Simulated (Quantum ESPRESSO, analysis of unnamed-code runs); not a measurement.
## AlN (P6_3mc):B_Al (0), modes by finite differences (Quantum ESPRESSO)

Aim: the highest vibrational modes at B_Al in AlN (P6_3mc), charge 0, from forces under small displacements. Model: a cell of 128 host atoms with 1 Al taken out and 1 B put in.

Main program and level: Quantum ESPRESSO 7.5; Quantum ESPRESSO plane-wave DFT, PBE, GBRV 1.5 PBE potentials; relaxation and finite-displacement force constants of a defect supercell.

## 1. Starting point

The cell holds 128 atoms: 63 Al, 1 B and 64 N. Cell: a = 14.788 Å, b = 14.788 Å, c = 11.841 Å, α = 125.2°, β = 125.2°, γ = 94.4°. It derives from AlN. Nearest the centre at fractional (0.416, 0.333, 0.250): B8 at 0.02 Å, N90 at 1.89 Å, N12 at 1.89 Å, N78 at 1.92 Å, N11 at 1.93 Å, Al35 at 3.08 Å, N15 at 3.09 Å, Al1 at 3.10 Å.

The host's cell was relaxed beforehand at this level; the supercell's shortest repeat is 11.8 Å, and it is sampled at the zone centre.

## 2. Relaxation

Harmonic modes want a structure without forces; the start is slightly displaced and has no symmetry.

Input file pw.in:

```
&CONTROL
  calculation = 'relax'
  prefix = 'pwscf'
  outdir = './tmp'
  pseudo_dir = './pseudo'
  tprnfor = .true.
  disk_io = 'low'
  nstep = 90
  forc_conv_thr = 0.00047
  etot_conv_thr = 0.0001
/
&SYSTEM
  ibrav = 0
  nat = 128
  ntyp = 3
  ecutwfc = 45
  ecutrho = 360
  nbnd = 264
  occupations = 'smearing'
  smearing = 'fd'
  degauss = 0.00073499
  nosym = .true.
/
&ELECTRONS
  conv_thr = 1d-07
  electron_maxstep = 100
  mixing_beta = 0.5
/
&IONS
  ion_dynamics = 'bfgs'
/
ATOMIC_SPECIES
Al    26.9815 al_pbe_v1.uspp.F.UPF
B     10.8100 b_pbe_v1.4.uspp.F.UPF
N     14.0070 n_pbe_v1.2.uspp.F.UPF
CELL_PARAMETERS angstrom
  -9.3970840448    5.4254089997   10.0476192050
   9.3970840448   -5.4254089997   10.0476192050
   3.1323612149    5.4254090000  -10.0476192050
ATOMIC_POSITIONS crystal
Al     0.2083655357    0.0414938528    0.0006209444
Al     0.2067884437    0.2893698449    0.2479910067
Al     0.4596424706    0.0421214621    0.2528510414
Al     0.4591007301    0.2913526701    0.0002729048
[... 1 atom line left out ...]
Al     0.1642907122    0.3327188907   -0.0019549286
Al     0.4133331270    0.0786150047   -0.0049500607
B      0.4149409045    0.3322021721    0.2470904065
[... 2 atom lines left out ...]
N      0.3021186317    0.1339503383   -0.0028225057
N      0.3043732704    0.3860049970    0.2512315307
N      0.0126297572    0.1786462046    0.0017949156
[... 1 atom line left out ...]
N      0.2629623592    0.1781097844    0.2486912704
N      0.2631199049    0.4273403608   -0.0000702148
[... 1 atom line left out ...]
Al     0.2086906609    0.2905367263    0.7487187505
[... 1 atom line left out ...]
Al     0.4596414294    0.2927792844    0.5037817019
Al     0.1659450483    0.0831751413    0.7492824898
[... 3 atom lines left out ...]
N      0.0543132867    0.1371593680    0.7492437705
[... 5 atom lines left out ...]
N      0.2625130818    0.1786888629    0.7513570349
N      0.2622708154    0.4302007970    0.5012483881
[... 2 atom lines left out ...]
Al     0.4606394637    0.5426176414    0.2548510751
[... 15 atom lines left out ...]
Al     0.4572873970    0.5400152083    0.7484912672
[... 3 atom lines left out ...]
Al     0.4143248480    0.5836812811    0.4986697275
[... 6 atom lines left out ...]
N      0.0116500504    0.9280600022    0.7493245802
[... 3 atom lines left out ...]
Al     0.7099939623    0.2936883171    0.2526590524
[... 6 atom lines left out ...]
N      0.5529204234    0.1359328529    0.2497856343
[... 3 atom lines left out ...]
N      0.5107629981    0.1768464687   -0.0030345539
N      0.5125886462    0.4280718395    0.2498009692
[... 7 atom lines left out ...]
Al     0.6681711201    0.3329301272    0.5012182260
[... 3 atom lines left out ...]
N      0.5516496743    0.3871710796    0.4986739091
[... 2 atom lines left out ...]
N      0.5084167815    0.1773432616    0.4950339281
[... 2 atom lines left out ...]
N      0.7629764301    0.4300473040    0.5003888506
[... 16 atom lines left out ...]
Al     0.7077126739    0.5432038429    0.4996544658
[... 3 atom lines left out ...]
Al     0.6645496953    0.5830163346    0.7491953101
[... 3 atom lines left out ...]
N      0.5565376258    0.6391806312    0.7544822089
[... 3 atom lines left out ...]
N      0.5113799062    0.6780711388    0.4981480133
[... 1 atom line left out ...]
N      0.7616333062    0.6769373823    0.7484823235
N      0.7611445699    0.9263522355    0.4988626959
K_POINTS gamma
```

Run with:

```console
OMP_NUM_THREADS=1 mpirun -n 4 pw.x -in pw.in > pw.out
```

The log of the run:

```text
[shortened: banners, details of potentials and solvers, and blank lines are left out]
     gamma-point specific algorithms are used
     one sub-group per band group will be used
     scalapack distributed-memory algorithm (size of sub-group:  2*  2 procs)
     bravais-lattice index     =            0
     lattice parameter (alat)  =      27.9459  a.u.
     unit-cell volume          =    9218.3690 (a.u.)^3
     number of atoms/cell      =          128
     number of atomic types    =            3
     number of electrons       =       512.00
     number of Kohn-Sham states=          264
     kinetic-energy cutoff     =      45.0000  Ry
     charge density cutoff     =     360.0000  Ry
     scf convergence threshold =      1.0E-07
     mixing beta               =       0.5000
     number of iterations used =            8  plain     mixing
     energy convergence thresh.=      1.0E-04
     force convergence thresh. =      4.7E-04
     Exchange-correlation= SLA  PW   PBE  PBE
                           (   1   4   3   4   0   0   0)
     nstep                     =           90
     crystal axes: (cart. coord. in units of alat)
               a(1) = (  -0.635439   0.366871   0.679429 )
               a(2) = (   0.635439  -0.366871   0.679429 )
               a(3) = (   0.211813   0.366871  -0.679429 )
     PseudoPot. # 1 for Al read from file:
     al_pbe_v1.uspp.F.UPF
     Pseudo is Ultrasoft + core correction, Zval =  3.0
[...]
PseudoPot. # 2 for B  read from file:
     b_pbe_v1.4.uspp.F.UPF
     Pseudo is Ultrasoft + core correction, Zval =  3.0
     PseudoPot. # 3 for N  read from file:
     n_pbe_v1.2.uspp.F.UPF
     Pseudo is Ultrasoft + core correction, Zval =  5.0
     atomic species   valence    mass     pseudopotential
     Al                3.00    26.98150     Al( 1.00)
     B                 3.00    10.81000     B ( 1.00)
     N                 5.00    14.00700     N ( 1.00)
     No symmetry found
     site n.     atom                  positions (alat units)
         1        Al     tau(   1) = (  -0.1059052   0.0614482   0.1693397  )
         2        Al     tau(   2) = (   0.1050031   0.0606840   0.1686120  )
         3        Al     tau(   3) = (  -0.2117520   0.2459399   0.1691185  )
         4        Al     tau(   4) = (  -0.1065358   0.0616420   0.5096941  )
[...]
number of k points=     1  Fermi-Dirac smearing, width (Ry)=  0.0007
                       cart. coord. in units 2pi/alat
        k(    1) = (   0.0000000   0.0000000   0.0000000), wk =   2.0000000
     Dense  grid:   531712 G-vectors     FFT dimensions: ( 180, 180, 135)
     Smooth grid:   187945 G-vectors     FFT dimensions: ( 120, 120,  96)
     starting charge     511.8438, renormalised to     512.0000
     Self-consistent Calculation
     iteration #  1     ecut=    45.00 Ry     beta= 0.50
     total energy              =   -1718.79248024 Ry
     estimated scf accuracy    <      38.52547159 Ry
     iteration #  2     ecut=    45.00 Ry     beta= 0.50
     total energy              =   -1730.20736241 Ry
     estimated scf accuracy    <       4.05812225 Ry
     iteration #  3     ecut=    45.00 Ry     beta= 0.50
     total energy              =   -1730.36099632 Ry
     estimated scf accuracy    <       0.46265773 Ry
[...]
[... 80 further cycles ...]
[...]
estimated scf accuracy    <       0.00000035 Ry
     iteration #  4     ecut=    45.00 Ry     beta= 0.50
     total energy              =   -1730.69302282 Ry
     estimated scf accuracy    <       0.00000003 Ry
     iteration #  5     ecut=    45.00 Ry     beta= 0.50
     total energy              =   -1730.69302282 Ry
     estimated scf accuracy    <          6.8E-09 Ry
     iteration #  6     ecut=    45.00 Ry     beta= 0.50
     End of self-consistent calculation
          k = 0.0000 0.0000 0.0000 ( 23466 PWs)   bands (ev):
    -8.2471  -7.6577  -7.4758  -7.4213  -7.3470  -7.3179  -7.2855  -7.2759
    -7.2731  -7.2715  -7.2660  -7.2654  -7.2449  -6.7922  -6.7336  -6.7284
    -6.7103  -6.4524  -6.3735  -6.3434  -6.2775  -6.2768  -6.2738  -6.2598
    -6.2562  -6.2524  -6.2514  -6.2455  -6.2316  -6.2280  -6.1199  -6.1091
[...]
the Fermi energy is     7.2940 ev
!    total energy              =   -1730.69302282 Ry
     estimated scf accuracy    <          4.1E-10 Ry
     smearing contrib. (-TS)   =       0.00000000 Ry
     internal energy E=F+TS    =   -1730.69302282 Ry
     The total energy is F=E-TS. E is the sum of the following terms:
     one-electron contribution =     -89.99182201 Ry
     hartree contribution      =     369.49934422 Ry
     xc contribution           =    -630.16750131 Ry
     ewald contribution        =   -1380.03304372 Ry
     convergence has been achieved in   6 iterations
     Forces acting on atoms (cartesian axes, Ry/au):
     atom    1 type  1   force =    -0.00005815    0.00008039   -0.00003041
     atom    2 type  1   force =     0.00001063   -0.00017963    0.00025667
     atom    3 type  1   force =    -0.00011949    0.00006735   -0.00011889
     atom    4 type  1   force =    -0.00012393   -0.00003348    0.00016066
[...]
Total force =     0.002845     Total SCF correction =     0.000049
     Energy error            =      2.0E-05 Ry
     Gradient error          =      4.8E-04 Ry/Bohr
     number of scf cycles    =  13
     number of bfgs steps    =  12
     energy             old  =   -1730.6930027864 Ry
     energy             new  =   -1730.6930228225 Ry
     CASE: energy            _new < energy            _old
     new trust radius        =       0.0016142369 bohr
     new conv_thr            =       0.0000000010 Ry
ATOMIC_POSITIONS (crystal)
Al               0.2119138739        0.0475659253        0.0061827065
Al               0.2123291851        0.2909906748        0.2496496246
Al               0.4581104762        0.0416347444        0.2495897331
Al               0.4560063746        0.2905731938        0.0028443448
[...]
Self-consistent Calculation
     iteration #  1     ecut=    45.00 Ry     beta= 0.50
     total energy              =   -1730.69303292 Ry
     estimated scf accuracy    <       0.00000684 Ry
     iteration #  2     ecut=    45.00 Ry     beta= 0.50
     total energy              =   -1730.69303374 Ry
     estimated scf accuracy    <       0.00000076 Ry
     iteration #  3     ecut=    45.00 Ry     beta= 0.50
     total energy              =   -1730.69303389 Ry
     estimated scf accuracy    <       0.00000017 Ry
     iteration #  4     ecut=    45.00 Ry     beta= 0.50
     total energy              =   -1730.69303392 Ry
     estimated scf accuracy    <       0.00000002 Ry
     iteration #  5     ecut=    45.00 Ry     beta= 0.50
     total energy              =   -1730.69303392 Ry
     estimated scf accuracy    <          3.4E-09 Ry
     iteration #  6     ecut=    45.00 Ry     beta= 0.50
     End of self-consistent calculation
          k = 0.0000 0.0000 0.0000 ( 23466 PWs)   bands (ev):
    -8.2469  -7.6574  -7.4757  -7.4213  -7.3470  -7.3181  -7.2851  -7.2761
    -7.2732  -7.2716  -7.2662  -7.2654  -7.2448  -6.7921  -6.7334  -6.7284
    -6.7104  -6.4523  -6.3735  -6.3431  -6.2775  -6.2768  -6.2741  -6.2595
    -6.2564  -6.2526  -6.2515  -6.2455  -6.2315  -6.2278  -6.1197  -6.1091
[...]
the Fermi energy is     7.2941 ev
!    total energy              =   -1730.69303392 Ry
     estimated scf accuracy    <          1.9E-10 Ry
     smearing contrib. (-TS)   =       0.00000000 Ry
     internal energy E=F+TS    =   -1730.69303392 Ry
     The total energy is F=E-TS. E is the sum of the following terms:
     one-electron contribution =     -89.98102773 Ry
     hartree contribution      =     369.49388524 Ry
     xc contribution           =    -630.16743386 Ry
     ewald contribution        =   -1380.03845758 Ry
     convergence has been achieved in   6 iterations
     Forces acting on atoms (cartesian axes, Ry/au):
     atom    1 type  1   force =    -0.00007835    0.00006691   -0.00004026
     atom    2 type  1   force =     0.00005632   -0.00007750    0.00016922
     atom    3 type  1   force =    -0.00008399   -0.00001705   -0.00012159
     atom    4 type  1   force =    -0.00018109   -0.00005000    0.00006846
[...]
Total force =     0.002121     Total SCF correction =     0.000029
     Energy error            =      1.1E-05 Ry
     Gradient error          =      3.4E-04 Ry/Bohr
     bfgs converged in  14 scf cycles and  13 bfgs steps
     (criteria: energy <  1.0E-04 Ry, force <  4.7E-04 Ry/Bohr)
     End of BFGS Geometry Optimization
     Final energy             =   -1730.6930339234 Ry
Begin final coordinates
ATOMIC_POSITIONS (crystal)
Al               0.2119138739        0.0475659253        0.0061827065
Al               0.2123291851        0.2909906748        0.2496496246
Al               0.4581104762        0.0416347444        0.2495897331
Al               0.4560063746        0.2905731938        0.0028443448
[...]
End final coordinates
   JOB DONE.
```

It took 15 min on 4 MPI ranks of Arm Neoverse V2, shared host; peak memory 2.9 GiB; 61 min of CPU time.

Step by step:

```
step  energy less that of the first step (eV)
   0                                   0.0000
   1                                  -1.1128
   2                                  -1.7079
   3                                  -2.1132
   4                                  -2.1981
   5                                  -2.2637
   6                                  -2.2753
   7                                  -2.2827
   8                                  -2.2854
   9                                  -2.2867
  10                                  -2.2873
  11                                  -2.2878
  12                                  -2.2881
  13                                  -2.2882
```

The atoms that moved most (Å):

```
atom      dx      dy      dz  length
 N11   0.206   0.114   0.087   0.251
 N78   0.011  -0.008  -0.223   0.224
 N12  -0.178   0.091   0.087   0.218
 N90  -0.019  -0.197   0.074   0.211
 Al7   0.081   0.032   0.031   0.093
Al55  -0.080   0.037   0.007   0.088
Al20  -0.010  -0.072   0.046   0.086
 Al6  -0.056   0.059   0.011   0.082
```

From the first step to the last the energy fell by 2.288 eV, and the largest move was 0.25 Å (N11).

## 3. Displaced atoms

Forces at +u and −u give one row of force constants by a central difference; the threshold is tighter, since small differences of forces are read.

5 atoms, the light atom and those nearest to it (B8, N11, N12, N78 and N90) are moved by ±0.015 Å along x, y and z, one at a time: 30 runs. The first:

Input file pw.in:

```
&CONTROL
  calculation = 'scf'
  prefix = 'pwscf'
  outdir = './tmp'
  pseudo_dir = './pseudo'
  tprnfor = .true.
  disk_io = 'low'
/
&SYSTEM
  ibrav = 0
  nat = 128
  ntyp = 3
  ecutwfc = 45
  ecutrho = 360
  nbnd = 264
  occupations = 'smearing'
  smearing = 'fd'
  degauss = 0.00073499
  nosym = .true.
/
&ELECTRONS
  conv_thr = 3d-09
  electron_maxstep = 100
  mixing_beta = 0.5
  startingpot = 'file'
  startingwfc = 'file'
/
ATOMIC_SPECIES
Al    26.9815 al_pbe_v1.uspp.F.UPF
B     10.8100 b_pbe_v1.4.uspp.F.UPF
N     14.0070 n_pbe_v1.2.uspp.F.UPF
CELL_PARAMETERS angstrom
  -9.3970840448    5.4254089997   10.0476192050
   9.3970840448   -5.4254089997   10.0476192050
   3.1323612149    5.4254090000  -10.0476192050
ATOMIC_POSITIONS crystal
Al     0.2119138739    0.0475659253    0.0061827065
Al     0.2123291851    0.2909906748    0.2496496246
[... 5 atom lines left out ...]
B      0.4179224915    0.3357189437    0.2508377963
[... 2 atom lines left out ...]
N      0.3169054379    0.1599431227    0.0293153558
N      0.3171025709    0.3803311929    0.2496175130
[... 22 atom lines left out ...]
Al     0.4560771905    0.5370726777    0.2496451330
[... 42 atom lines left out ...]
N      0.5007729381    0.4174843937    0.2496151654
[... 11 atom lines left out ...]
N      0.5371775554    0.3802876739    0.4699291230
[... 37 atom lines left out ...]
N      0.7611265724    0.9274855383    0.4992953855
K_POINTS gamma
```

The log of the run:

```text
[shortened: banners, details of potentials and solvers, and blank lines are left out]
[banner, memory and clock lines left out]
     gamma-point specific algorithms are used
     one sub-group per band group will be used
     bravais-lattice index     =            0
     lattice parameter (alat)  =      27.9459  a.u.
     unit-cell volume          =    9218.3690 (a.u.)^3
     number of atoms/cell      =          128
     number of atomic types    =            3
     number of electrons       =       512.00
     number of Kohn-Sham states=          264
     kinetic-energy cutoff     =      45.0000  Ry
     charge density cutoff     =     360.0000  Ry
     scf convergence threshold =      3.0E-09
     mixing beta               =       0.5000
     number of iterations used =            8  plain     mixing
     Exchange-correlation= SLA  PW   PBE  PBE
                           (   1   4   3   4   0   0   0)
     crystal axes: (cart. coord. in units of alat)
[...]
The initial density is read from file :
     ./tmp/pwscf.save/charge-density
     Self-consistent Calculation
     iteration #  1     ecut=    45.00 Ry     beta= 0.50
     total energy              =   -1730.69234178 Ry
     estimated scf accuracy    <       0.00182458 Ry
     iteration #  2     ecut=    45.00 Ry     beta= 0.50
[...]
total energy              =   -1730.69290855 Ry
     estimated scf accuracy    <       0.00000002 Ry
     iteration #  7     ecut=    45.00 Ry     beta= 0.50
[...]
k = 0.0000 0.0000 0.0000 ( 23466 PWs)   bands (ev):
    -8.2471  -7.6583  -7.4757  -7.4221  -7.3470  -7.3179  -7.2854  -7.2767
[...]
the Fermi energy is     7.2944 ev
!    total energy              =   -1730.69290856 Ry
     estimated scf accuracy    <          1.6E-09 Ry
[...]
convergence has been achieved in   7 iterations
     Forces acting on atoms (cartesian axes, Ry/au):
     atom    1 type  1   force =    -0.00025835   -0.00001962    0.00110738
[...]
Total force =     0.010470     Total SCF correction =     0.000062
```

It took 65 s on 4 MPI ranks; peak memory 2.1 GiB.

Force on B8 when it is itself moved (eV/Å):

```
move       Fx       Fy       Fz
  −x   0.2181   0.0047   0.0025
  +x  -0.2243   0.0065   0.0044
  −y  -0.0040   0.2200   0.0037
  +y  -0.0022  -0.2212   0.0031
  −z  -0.0040   0.0028   0.2333
  +z  -0.0021   0.0021  -0.2409
```

The 30 runs took 36 min together.

## 4. The modes

The force constants among the moved atoms are symmetrised, corrected on the diagonal by the sum over all atoms, weighted by the masses and diagonalised.

Frequencies (cm⁻¹): 440, 447, 448, 541, 543, 544, 545, 547, 569, 622, 624, 671, 731, 731, 733.

The highest, neighbours within 1.3 cm⁻¹ together:

```
mode (cm⁻¹)  modes   mostly on  share
        733      1  B8 and 3 N   0.99
        731      2  B8 and 4 N   1.00
        671      1   4 N atoms   1.00
        624      1   4 N atoms   0.99
        622      1   4 N atoms   1.00
        569      1   4 N atoms   0.82
        547      1   3 N atoms   0.80
        544      2   4 N atoms   0.96
```

With one mass changed (modes that lie mostly on that atom and can be followed):

```
atom  new mass (u)  mode (cm⁻¹)  with the new mass (cm⁻¹)  old over new
  B8        10.013          731                       744         0.982
```

## 5. Outcome

* atoms displaced: 5
* highest modes: 733, 731 (2 modes), 671, 624 cm⁻¹
* highest mode lies on: B8 and 3 N, share 0.99

What this shows: The highest mode lies at 733 cm⁻¹, with a share of 0.99 on B8 and 3 N. In the relaxed cell the nearest neighbours of B8 are N78 at 1.67 Å, N12 at 1.68 Å and N90 at 1.69 Å. A mass of 10.01 u on B8 moves the 731 cm⁻¹ mode to 744 cm⁻¹, a ratio of 0.982 against 0.962 for the atom alone on a fixed wall. The host's spectrum isn't part of this session; modes inside it are discrete here only because the other atoms are held. The runs told in this session's steps took 51 min of wall time together, on 4 MPI ranks. Limits: harmonic modes at zero temperature, one cell at the zone centre, and PBE's own bond lengths, which move frequencies by a few per cent; hydrogen in a bridge or a short hydrogen bond is strongly anharmonic, and modes on the outer displaced atoms depend on the cut.

[Logs are printed without paths, hosts, clocks, repeated set-up lines and the standing remarks that a program may print on its own settings, such as how far it seeks lower states.]

[Hosts, paths, dates, database ids (printed as entryN), source tags and the programs' standing remarks are cut or masked in the printed files.]
